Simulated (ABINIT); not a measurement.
WS2 (Tungstenite), treated twice.

It takes space group R3m (No. 160, trigonal). The conventional cell has a = 3.158 Å, b = 3.158 Å, c = 18.490 Å, α = 90.00°, β = 90.00°, γ = 120.00°. W has 6 S at 2.39 to 2.42 Å nearest. S has 3 W at 2.39 Å nearest. Nearest to S lie 3 W at 2.42 Å. Farther neighbours and most contacts between anions are not listed.

```
W S
1.0
     1.57900    0.91164    6.16333
    -1.57900    0.91164    6.16333
     0.00000   -1.82327    6.16333
W S
1 2
Direct
  0.00000 0.00000 0.00000
  0.24970 0.24970 0.24970
  0.41900 0.41900 0.41900
```

The cell and positions come from the Crystallography Open Database and are kept as given unless a step says otherwise. Spin-orbit coupling is left out unless a run names it.

The first (ABINIT, G0W0 on LDA, norm-conserving files, 4×4×4 mesh, 196 bands, screening to 179.6 eV, Godby-Needs plasmon pole) moved the gap on the mesh from 1.30 eV to 1.87 eV.

What gap does the second give (ABINIT, G0W0 on LDA, norm-conserving files, 4×4×4 mesh, 196 bands, screening to 179.6 eV, contour deformation)?

1.86 eV, that is −0.01 eV from the first. These two treatments agree here; that need not hold for other pole counts or grids.

A denser mesh or path gives a starting gap of 0.94 eV: the GW mesh misses a band edge, so its gaps are not the fundamental one.

The many-body steps are scalar-relativistic: spin-orbit coupling is not in them.

Measured cost of this study's runs, whether or not they are used above (ABINIT, LDA, WS2, 3 atoms, cutoff 29 Ha), all on 8 MPI ranks of Arm Neoverse V2, shared host:

| run | k-mesh | bands | screening cutoff | frequencies | wall time |
| --- | --- | --- | --- | --- | --- |
| SCF | 8×8×8 | – | – | – | 36 s |
| states at fixed density | 4×4×4 | 204 | – | – | 36 s |
| screening | 4×4×4 | 196 | 6.6 Ha | plasmon pole | 3.2 min |
| G0W0 self-energy | 4×4×4 | 196 | 6.6 Ha | plasmon pole | 8.2 min |
| screening | 4×4×4 | 196 | 6.6 Ha | – | 8.8 min |
| G0W0 self-energy | 4×4×4 | 196 | 6.6 Ha | contour deformation | 5.4 min |

Each time is that of one step. Some steps read the files of earlier runs, which need not all be listed here.

[Paths, hosts, dates, memory and timing lines, banners, echoed tables and standing remarks are left out of the program output.]

[Logs are printed without paths, hosts, clocks, repeated set-up lines and the standing remarks that a program may print on its own settings, such as how far it seeks lower states.]

[Runs of the session that timed out or met a known fault of the program may be left out.]

[Hosts, paths, dates, database ids (printed as entryN), source tags and the programs' standing remarks are cut or masked in the printed files.]

[G0W0 gaps are taken among the corrected bands and points alone; a level outside them can change the order at an edge.]

[Where the unnamed code stands beside ABINIT at settings called matched, ABINIT's density can come from a denser mesh and the files from another edition; pairs whose starting gaps differed by over 0.03 eV were left out, so agreement reads better than it is.]
